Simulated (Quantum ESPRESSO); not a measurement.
# BP (F-43m): potentials for phonons, part 2 of 3

Wanted: the same phonon run on BP (F-43m) at several levels.

Quantum ESPRESSO 7.5; DFT LDA, scalar-relativistic, plane waves, PseudoDojo norm-conserving pseudopotentials.

So far. Step 2 (A probe with smearing): A gap of 1.3 eV opens on this mesh, so the crystal is taken as an insulator; the start stands at -5.5 GPa. Step 4 (Self-consistent run for the response): The cell stands at -0.014 GPa, close enough for phonons. The relaxed cell has a = 4.487 Å (conventional setting).

### 5. Linear response at Γ

At q = 0 one unit cell holds all displacements; symmetry groups them into irreducible representations that are solved one by one. The response to a field gives ε∞ and the Born charges, which polar modes need.

File ph.in:

```
phonons
 &inputph
    prefix='x',
    outdir='./tmp',
    fildyn='g.dyn',
    tr2_ph=1.0d-18,
    epsil=.true.,
 /
0.000000000000 0.000000000000 0.000000000000
```

Command:

```
OMP_NUM_THREADS=1 mpirun -n 4 ph.x -nk 4 -in ph.in > ph.out
```

Log:

```text
[banners, grids, parts of the stress and lines that vanish by symmetry left out]
[banner, memory and clock lines left out]
Program PHONON v.7.5

     ./tmp/x.save/

     IMPORTANT: XC functional enforced from input :
     Exchange-correlation= PW
                           (   1   4   0   0   0   0   0)
     Any further DFT definition will be discarded
     Please, verify this is what you really want

     G-vector sticks info

     Reading collected, re-writing distributed wavefunctions in ./tmp/

     Number and degeneracy of irreps per q-point
       N         xq(1)         xq(2)         xq(3)   N irreps
       1   0.000000000   0.000000000   0.000000000       2
        3   3

     Calculation of q =    0.0000000   0.0000000   0.0000000

     phonons

     bravais-lattice index     =            0
     lattice parameter (alat)  =       5.9955  a.u.
     unit-cell volume          =     152.3880 (a.u.)^3
     number of atoms/cell      =            2
     number of atomic types    =            2
     kinetic-energy cut-off    =      76.0000  Ry
     charge density cut-off    =     304.0000  Ry
     convergence threshold     =      1.0E-18
     beta                      =       0.7000
     number of iterations used =            4
     Exchange-correlation= PW
                           (   1   4   0   0   0   0   0)

     celldm(1)=    5.99545  celldm(2)=    0.00000  celldm(3)=    0.00000
     celldm(4)=    0.00000  celldm(5)=    0.00000  celldm(6)=    0.00000

     crystal axes: (cart. coord. in units of alat)
               a(1) = ( -0.7071  0.0000  0.7071 )
               a(2) = (  0.0000  0.7071  0.7071 )
               a(3) = ( -0.7071  0.7071  0.0000 )

     reciprocal axes: (cart. coord. in units 2 pi/alat)
               b(1) = ( -0.7071 -0.7071  0.7071 )
               b(2) = (  0.7071  0.7071  0.7071 )
               b(3) = ( -0.7071  0.7071 -0.7071 )

     Atoms inside the unit cell:

     Cartesian axes

     site n.  atom      mass           positions (alat units)
        1  B      10.8100   tau(    1) = (    0.00000    0.00000    0.00000  )
        2  P      30.9738   tau(    2) = (   -0.35355    0.35355    0.35355  )

     Computing dynamical matrix for
                    q = (   0.0000000   0.0000000   0.0000000 )

     25 Sym.Ops. (with q -> -q+G )

     G cutoff =  276.7946  (  13635 G-vectors)     FFT grid: ( 36, 36, 36)
     number of k points=    72
                       cart. coord. in units 2pi/alat
        k(    1) = (   0.0000000   0.0000000   0.0000000), wk =   0.0011574
        k(    2) = (  -0.0589256   0.0589256  -0.0589256), wk =   0.0092593
        k(    3) = (  -0.1178511   0.1178511  -0.1178511), wk =   0.0092593
        [... further k-points left out ...]

     PseudoPot. # 1 for B  read from file:
     ./pseudo/B.upf
     Pseudo is Norm-conserving + core correction, Zval =  3.0
     Using radial grid of 1498 points,  4 beta functions with:
                l(1) =   0
                l(2) =   0
                l(3) =   1
                l(4) =   1

     PseudoPot. # 2 for P  read from file:
     ./pseudo/P.upf
     Pseudo is Norm-conserving + core correction, Zval =  5.0
     Using radial grid of 1298 points,  6 beta functions with:
                l(1) =   0
                l(2) =   0
                l(3) =   1
                l(4) =   1
                l(5) =   2
                l(6) =   2

     Mode symmetry, T_d (-43m)  point group:

     Electric field:
     Dielectric constant
     Born effective charges as d Force / d E

     Atomic displacements:
     There are    2 irreducible representations

     Representation     1      3 modes -  To be done

     Representation     2      3 modes -  To be done

     Alpha used in Ewald sum =   2.8000

     Electric Fields Calculation

      iter #   1   av.it.:   6.8
      thresh= 1.000E-02 alpha_mix =  0.700 |ddv_scf|^2 =  1.155E-07

      iter #   2   av.it.:  11.7
      thresh= 3.398E-05 alpha_mix =  0.700 |ddv_scf|^2 =  2.126E-09

      iter #   3   av.it.:  11.8
      thresh= 4.610E-06 alpha_mix =  0.700 |ddv_scf|^2 =  4.837E-11

      iter #   4   av.it.:  12.0
      thresh= 6.955E-07 alpha_mix =  0.700 |ddv_scf|^2 =  2.365E-13

      iter #   5   av.it.:  11.4
      thresh= 4.863E-08 alpha_mix =  0.700 |ddv_scf|^2 =  1.156E-14

      iter #   6   av.it.:  11.4
      thresh= 1.075E-08 alpha_mix =  0.700 |ddv_scf|^2 =  4.652E-17

      iter #   7   av.it.:  11.6
      thresh= 6.820E-10 alpha_mix =  0.700 |ddv_scf|^2 =  1.034E-18

      iter #   8   av.it.:  11.7
      thresh= 1.017E-10 alpha_mix =  0.700 |ddv_scf|^2 =  2.949E-21

     End of electric fields calculation

          Dielectric constant in cartesian axis

          (       9.159321264      -0.000000000       0.000000000 )
          (      -0.000000000       9.159321264       0.000000000 )
          (      -0.000000000       0.000000000       9.159321264 )

          Effective charges (d Force / dE) in cartesian axis without acoustic sum rule applied (asr)

           atom    1  B     Mean Z*:       -0.64571
      Ex  (       -0.64571       -0.00000       -0.00000 )
      Ey  (       -0.00000       -0.64571       -0.00000 )
      Ez  (       -0.00000       -0.00000       -0.64571 )
           atom    2  P     Mean Z*:        0.64207
      Ex  (        0.64207       -0.00000        0.00000 )
      Ey  (        0.00000        0.64207        0.00000 )
      Ez  (       -0.00000        0.00000        0.64207 )

          Effective charges Sum: Mean:       -0.00364
             -0.00364       -0.00000       -0.00000
             -0.00000       -0.00364        0.00000
             -0.00000       -0.00000       -0.00364

          Effective charges (d Force / dE) in cartesian axis with asr applied:
           atom    1  B     Mean Z*:       -0.64389
      E*x (       -0.64389       -0.00000       -0.00000 )
      E*y (       -0.00000       -0.64389       -0.00000 )
      E*z (        0.00000       -0.00000       -0.64389 )
           atom    2  P     Mean Z*:        0.64389
      E*x (        0.64389        0.00000        0.00000 )
      E*y (        0.00000        0.64389        0.00000 )
      E*z (       -0.00000        0.00000        0.64389 )

     Representation #   1 modes #   1   2   3

     Self-consistent Calculation

      iter #   1   av.it.:   6.7
      thresh= 1.000E-02 alpha_mix =  0.700 |ddv_scf|^2 =  4.138E-08

      iter #   2   av.it.:  11.8
      thresh= 2.034E-05 alpha_mix =  0.700 |ddv_scf|^2 =  9.423E-10

      iter #   3   av.it.:  11.8
      thresh= 3.070E-06 alpha_mix =  0.700 |ddv_scf|^2 =  6.043E-11

      iter #   4   av.it.:  11.5
      thresh= 7.773E-07 alpha_mix =  0.700 |ddv_scf|^2 =  1.532E-13

      iter #   5   av.it.:  11.6
      thresh= 3.914E-08 alpha_mix =  0.700 |ddv_scf|^2 =  5.697E-15

      iter #   6   av.it.:  12.0
      thresh= 7.548E-09 alpha_mix =  0.700 |ddv_scf|^2 =  1.403E-17

      iter #   7   av.it.:  11.9
      thresh= 3.746E-10 alpha_mix =  0.700 |ddv_scf|^2 =  5.874E-19

     End of self-consistent calculation

     Convergence has been achieved

     Representation #   2 modes #   4   5   6

     Self-consistent Calculation

      iter #   1   av.it.:   6.9
      thresh= 1.000E-02 alpha_mix =  0.700 |ddv_scf|^2 =  4.173E-08

      iter #   2   av.it.:  12.1
      thresh= 2.043E-05 alpha_mix =  0.700 |ddv_scf|^2 =  1.652E-10

      iter #   3   av.it.:  12.1
      thresh= 1.285E-06 alpha_mix =  0.700 |ddv_scf|^2 =  1.002E-11

      iter #   4   av.it.:  12.1
      thresh= 3.166E-07 alpha_mix =  0.700 |ddv_scf|^2 =  6.764E-14

      iter #   5   av.it.:  12.1
      thresh= 2.601E-08 alpha_mix =  0.700 |ddv_scf|^2 =  1.671E-15

      iter #   6   av.it.:  12.2
      thresh= 4.087E-09 alpha_mix =  0.700 |ddv_scf|^2 =  7.046E-18

      iter #   7   av.it.:  11.9
      thresh= 2.655E-10 alpha_mix =  0.700 |ddv_scf|^2 =  2.748E-19

     End of self-consistent calculation

     Convergence has been achieved

     Number of q in the star =    1
     List of q in the star:
          1   0.000000000   0.000000000   0.000000000

          Dielectric constant in cartesian axis

          (       9.159321264      -0.000000000       0.000000000 )
          (      -0.000000000       9.159321264       0.000000000 )
          (      -0.000000000       0.000000000       9.159321264 )

          Effective charges (d Force / dE) in cartesian axis without acoustic sum rule applied (asr)

           atom    1  B     Mean Z*:       -0.64571
      Ex  (       -0.64571       -0.00000       -0.00000 )
      Ey  (       -0.00000       -0.64571       -0.00000 )
      Ez  (       -0.00000       -0.00000       -0.64571 )
           atom    2  P     Mean Z*:        0.64207
      Ex  (        0.64207       -0.00000        0.00000 )
      Ey  (        0.00000        0.64207        0.00000 )
      Ez  (       -0.00000        0.00000        0.64207 )

          Effective charges Sum: Mean:       -0.00364
             -0.00364       -0.00000       -0.00000
             -0.00000       -0.00364        0.00000
             -0.00000       -0.00000       -0.00364

          Effective charges (d Force / dE) in cartesian axis with asr applied:
           atom    1  B     Mean Z*:       -0.64389
      E*x (       -0.64389       -0.00000       -0.00000 )
      E*y (       -0.00000       -0.64389       -0.00000 )
      E*z (        0.00000       -0.00000       -0.64389 )
           atom    2  P     Mean Z*:        0.64389
      E*x (        0.64389        0.00000        0.00000 )
      E*y (        0.00000        0.64389        0.00000 )
      E*z (       -0.00000        0.00000        0.64389 )

     Diagonalizing the dynamical matrix

     q = (    0.000000000   0.000000000   0.000000000 )

 **************************************************************************
     freq (    1) =      -0.015715 [THz] =      -0.524181 [cm-1]
     freq (    2) =      -0.015715 [THz] =      -0.524181 [cm-1]
     freq (    3) =      -0.015715 [THz] =      -0.524181 [cm-1]
     freq (    4) =      24.623570 [THz] =     821.353893 [cm-1]
     freq (    5) =      24.623570 [THz] =     821.353893 [cm-1]
     freq (    6) =      24.623570 [THz] =     821.353893 [cm-1]
 **************************************************************************

     Mode symmetry, T_d (-43m)  point group:

     freq (   1-   3) =         -0.5  [cm-1]   --> T_2  G_15 P_4   I+R
     freq (   4-   6) =        821.4  [cm-1]   --> T_2  G_15 P_4   I+R
```

Run time: 64 s. Hardware: 4 MPI ranks of Arm Neoverse V1, shared host.

Read from the output:

- miss of the charge sum rule: 0.003640 e
- largest acoustic frequency at the zone centre before the sum rule: -0.52 cm⁻¹
- highest optical zone-centre mode (no LO-TO term): 821.4 cm⁻¹
- lowest optical zone-centre mode: 821.4 cm⁻¹
- mean high-frequency dielectric constant: 9.159
- largest Born charge in size (third of the trace): 0.6457 e

Born charge (rows field, columns displacement), before the sum rule (e), principal values of the symmetric part by kind of site:

| atom | atoms with these values | low | middle | high | mean |
| --- | --- | --- | --- | --- | --- |
| B1 | 1 | -0.6457 | -0.6457 | -0.6457 | -0.6457 |
| P2 | 1 | 0.6421 | 0.6421 | 0.6421 | 0.6421 |

In full for B1:

```
-0.6457  0.0000  0.0000
 0.0000 -0.6457  0.0000
 0.0000  0.0000 -0.6457
```

High-frequency dielectric tensor:

```
9.16 0.00 0.00
0.00 9.16 0.00
0.00 0.00 9.16
```

The acoustic modes at Γ come out as far as 0.5 cm⁻¹ from zero, where they should vanish, a small numerical error; the Born charges miss their sum rule by 0.0036 e, which is good.

### 6. Zone-centre analysis

A rigid shift of the crystal must cost nothing, but grids and finite bases break this; the acoustic sum rule is imposed before the matrix is diagonalised again. With Born charges the intensities follow, and the static dielectric tensor.

File dynmat.in:

```
 &input
    fildyn='g.dyn',
    asr='simple',
    fileig='dynmat.eig',
    lperm=.true.,
 /
```

Command:

```
dynmat.x -in dynmat.in > dynmat.out
```

Log:

```text
[banner, memory and clock lines left out]
Program DYNMAT v.7.5

     Reading Dynamical Matrix from file g.dyn
     ...Force constants read
     ...epsilon and Z* read
     A direction for q was not specified:TO-LO splitting will be absent

     Polarizability (A^3 units)
     multiply by 0.268834 for Clausius-Mossotti correction
        14.662171   -0.000000   -0.000000
        -0.000000   14.662171    0.000000
         0.000000    0.000000   14.662171

     IR activities are in (D/A)^2/amu units

# mode   [cm-1]    [THz]      IR
    1      0.00    0.0000    0.0000
    2      0.00    0.0000    0.0000
    3      0.00    0.0000    0.0000
    4    821.35   24.6236    1.1937
    5    821.35   24.6236    1.1937
    6    821.35   24.6236    1.1937

Electronic dielectric permittivity tensor (relative, adimensional)
         9.159321   -0.000000   -0.000000
        -0.000000    9.159321    0.000000
         0.000000    0.000000    9.159321

 ... with zone-center polar mode contributions
         9.326437    0.000000    0.000000
         0.000000    9.326437    0.000000
         0.000000    0.000000    9.326437
```

Elapsed: 0.45 s, on 1 thread.

Read from the output:

| Item | Value |
| --- | --- |
| mean static dielectric constant | 9.326 |

Unit eigenvectors of the mass-weighted matrix after the sum rule; no LO-TO term. Modes at Γ, with each element's share of the kinetic energy:

| mode | frequency (cm⁻¹) | symmetry | B % | P % |
| --- | --- | --- | --- | --- |
| 1 | 0.0 | acoustic | 26 | 74 |
| 2 | 0.0 | acoustic | 26 | 74 |
| 3 | 0.0 | acoustic | 26 | 74 |
| 4 | 821.4 | T2 | 74 | 26 |
| 5 | 821.4 | T2 | 74 | 26 |
| 6 | 821.4 | T2 | 74 | 26 |

Displacements in mode 5 (821.4 cm⁻¹), the largest set to 1:
```
B1   0.00  1.00  0.00
P2   0.00 -0.35  0.00
```

Degenerate modes summed, no LO-TO term. Infrared lines, with heights relative to the strongest:

| position (cm⁻¹) | lines merged | label | IR intensity, relative |
| --- | --- | --- | --- |
| 821 | 3 | T2 | 100 |

Static dielectric tensor (ions relaxed, fixed cell):

```
9.33 0.00 0.00
0.00 9.33 0.00
0.00 0.00 9.33
```

The rule moves no optical mode by more than 0.1 cm⁻¹.

### 7. Modes along a direction of q (1 0 0)

A longitudinal polar mode sets up a macroscopic field that stiffens it; the term hangs on the direction from which q goes to zero.

File dynmat.in:

```
 &input
    fildyn='g.dyn',
    asr='simple',
    fileig='dynmat.eig',
    q(1)=1.0,
    q(2)=0.0,
    q(3)=0.0,
 /
```

Command:

```
dynmat.x -in dynmat.in > dynmat.out
```

Log:

```text
[banner, memory and clock lines left out]
Program DYNMAT v.7.5

     Reading Dynamical Matrix from file g.dyn
     ...Force constants read
     ...epsilon and Z* read

     Polarizability (A^3 units)
     multiply by 0.268834 for Clausius-Mossotti correction
        14.662171   -0.000000   -0.000000
        -0.000000   14.662171    0.000000
         0.000000    0.000000   14.662171

     IR activities are in (D/A)^2/amu units

# mode   [cm-1]    [THz]      IR
    1     -0.00   -0.0000    0.0000
    2      0.00    0.0000    0.0000
    3      0.00    0.0000    0.0000
    4    821.35   24.6236    1.1937
    5    821.35   24.6236    1.1937
    6    828.81   24.8472    1.1937
```

Elapsed: 0.45 s, on 1 thread.

This step gave:

| Quantity | Value |
| --- | --- |
| highest mode moved by the LO-TO term | 828.8 cm⁻¹ |

Zone-centre frequencies as printed; negative means imaginary. Modes:

| mode | frequency (cm⁻¹) |
| --- | --- |
| 1 | 0 |
| 2 | 0 |
| 3 | 0 |
| 4 | 821.4 |
| 5 | 821.4 |
| 6 | 828.8 |

The field moves one mode, from 821 to 829 cm⁻¹; the others stay.

### 8. Relaxation, LDA, JTH PAW

Each level has its own equilibrium cell, and frequencies belong to that cell.

The potential files change with the level, under the same file names as before.

This step: DFT LDA, scalar-relativistic, plane waves, JTH PAW pseudopotentials (Quantum ESPRESSO 7.5).

File relax.in:

```
 &control
    calculation='vc-relax',
    prefix='x',
    outdir='./tmp',
    pseudo_dir='./pseudo',
    tprnfor=.true.,
    tstress=.true.,
    forc_conv_thr=2.0d-05,
    etot_conv_thr=1.0d-07,
    nstep=40,
 /
 &system
    ibrav=0,
    nat=2,
    ntyp=2,
    ecutwfc=40.0,
    ecutrho=200.0,
    occupations='fixed',
    nbnd=6,
 /
 &electrons
    conv_thr=1.0d-11,
    mixing_beta=0.7,
    electron_maxstep=100,
 /
 &ions
 /
 &cell
    press_conv_thr=0.2,
 /
ATOMIC_SPECIES
 B      10.8100  B.upf
 P      30.9738  P.upf
CELL_PARAMETERS angstrom
    -2.243406830    0.000000000    2.243406830
     0.000000000    2.243406830    2.243406830
    -2.243406830    2.243406830    0.000000000
ATOMIC_POSITIONS crystal
 B      0.000000000   0.000000000   0.000000000
 P      0.250000000   0.250000000   0.250000000
K_POINTS automatic
 12 12 12 0 0 0
```

Command:

```
OMP_NUM_THREADS=1 mpirun -n 4 pw.x -nk 4 -in relax.in > relax.out
```

Log:

```text
[banners, grids, parts of the stress and lines that vanish by symmetry left out]
[banner, memory and clock lines left out]
Program PWSCF v.7.5

[...]
kinetic-energy cutoff     =      40.0000  Ry
     charge density cutoff     =     200.0000  Ry
     scf convergence threshold =      1.0E-11
[...]
energy convergence thresh.=      1.0E-07
     force convergence thresh. =      2.0E-05
     press convergence thresh. =      2.0E-01
     Exchange-correlation= SLA PW NOGX NOGC
                           (   1   4   0   0   0   0   0)
[...]
24 Sym. Ops. (no inversion) found
[...]
number of k points=    72
[...]
End of self-consistent calculation
[...]
highest occupied, lowest unoccupied level (ev):     9.5029   10.6477
!    total energy              =     -64.30311617 Ry
[...]
convergence has been achieved in   9 iterations
[...]
scf convergence threshold =      1.0E-13
[...]
press convergence thresh. =      2.0E-01
     Exchange-correlation= SLA PW NOGX NOGC
                           (   1   4   0   0   0   0   0)
[...]
24 Sym. Ops. (no inversion) found
[...]
number of k points=    72
[...]
c_bands:  1 eigenvalues not converged
     c_bands:  1 eigenvalues not converged
[...]
End of self-consistent calculation
[...]
highest occupied, lowest unoccupied level (ev):     9.4873   10.6335
!    total energy              =     -64.30311978 Ry
[...]
convergence has been achieved in  10 iterations
[...]
atom    1 type  1   force =    -0.00000000    0.00000000   -0.00000000
     atom    2 type  2   force =     0.00000000   -0.00000000    0.00000000
     Total force =     0.000000     Total SCF correction =     0.000000
[...]
total   stress  (Ry/bohr**3)                   (kbar)     P=        0.02
[...]
XML data file, charge density, pseudopotentials, collected wavefunctions
```

It took 5.1 s on 4 MPI ranks; 20 s of CPU time.

Little changed from the start: no atom moved by 0.005 Å and no cell edge by 0.1 %.

Read from the output:

```
volume per atom   : 11.30 Å³
pressure          : 0.002 GPa
gap on the k-mesh : 1.146 eV
```

### 9. Ground state, LDA, JTH PAW

File scf.in:

```
 &control
    calculation='scf',
    prefix='x',
    outdir='./tmp',
    pseudo_dir='./pseudo',
    tprnfor=.true.,
    tstress=.true.,
 /
 &system
    ibrav=0,
    nat=2,
    ntyp=2,
    ecutwfc=40.0,
    ecutrho=200.0,
    occupations='fixed',
    nbnd=6,
 /
 &electrons
    conv_thr=1.0d-12,
    mixing_beta=0.7,
    electron_maxstep=100,
 /
ATOMIC_SPECIES
 B      10.8100  B.upf
 P      30.9738  P.upf
CELL_PARAMETERS angstrom
    -2.244250646    0.000000000    2.244250646
     0.000000000    2.244250646    2.244250646
    -2.244250646    2.244250646    0.000000000
ATOMIC_POSITIONS crystal
 B      0.000000000   0.000000000   0.000000000
 P      0.250000000   0.250000000   0.250000000
K_POINTS automatic
 12 12 12 0 0 0
```

Command:

```
OMP_NUM_THREADS=1 mpirun -n 4 pw.x -nk 4 -in scf.in > scf.out
```

Log:

```text
[banners, grids, parts of the stress and lines that vanish by symmetry left out]
[banner, memory and clock lines left out]
Program PWSCF v.7.5

[...]
kinetic-energy cutoff     =      40.0000  Ry
     charge density cutoff     =     200.0000  Ry
     scf convergence threshold =      1.0E-12
[...]
Exchange-correlation= SLA PW NOGX NOGC
                           (   1   4   0   0   0   0   0)
[...]
24 Sym. Ops. (no inversion) found
[...]
number of k points=    72
[...]
End of self-consistent calculation
[...]
highest occupied, lowest unoccupied level (ev):     9.4873   10.6335
!    total energy              =     -64.30311978 Ry
[...]
convergence has been achieved in  10 iterations
[...]
atom    1 type  1   force =     0.00000000    0.00000000    0.00000000
     atom    2 type  2   force =    -0.00000000    0.00000000    0.00000000
     Total force =     0.000000     Total SCF correction =     0.000000
[...]
total   stress  (Ry/bohr**3)                   (kbar)     P=        0.02
[...]
XML data file, charge density, pseudopotentials, collected wavefunctions
```

The job ended after 2.1 s (4 MPI ranks).

(Continued in part 3 of 3.)

[Host names and launcher messages were left out of these logs when they were recorded.]

[Logs are printed without paths, hosts, clocks, repeated set-up lines and the standing remarks that a program may print on its own settings, such as how far it seeks lower states.]

[Hosts, paths, dates, database ids (printed as entryN), source tags and the programs' standing remarks are cut or masked in the printed files.]
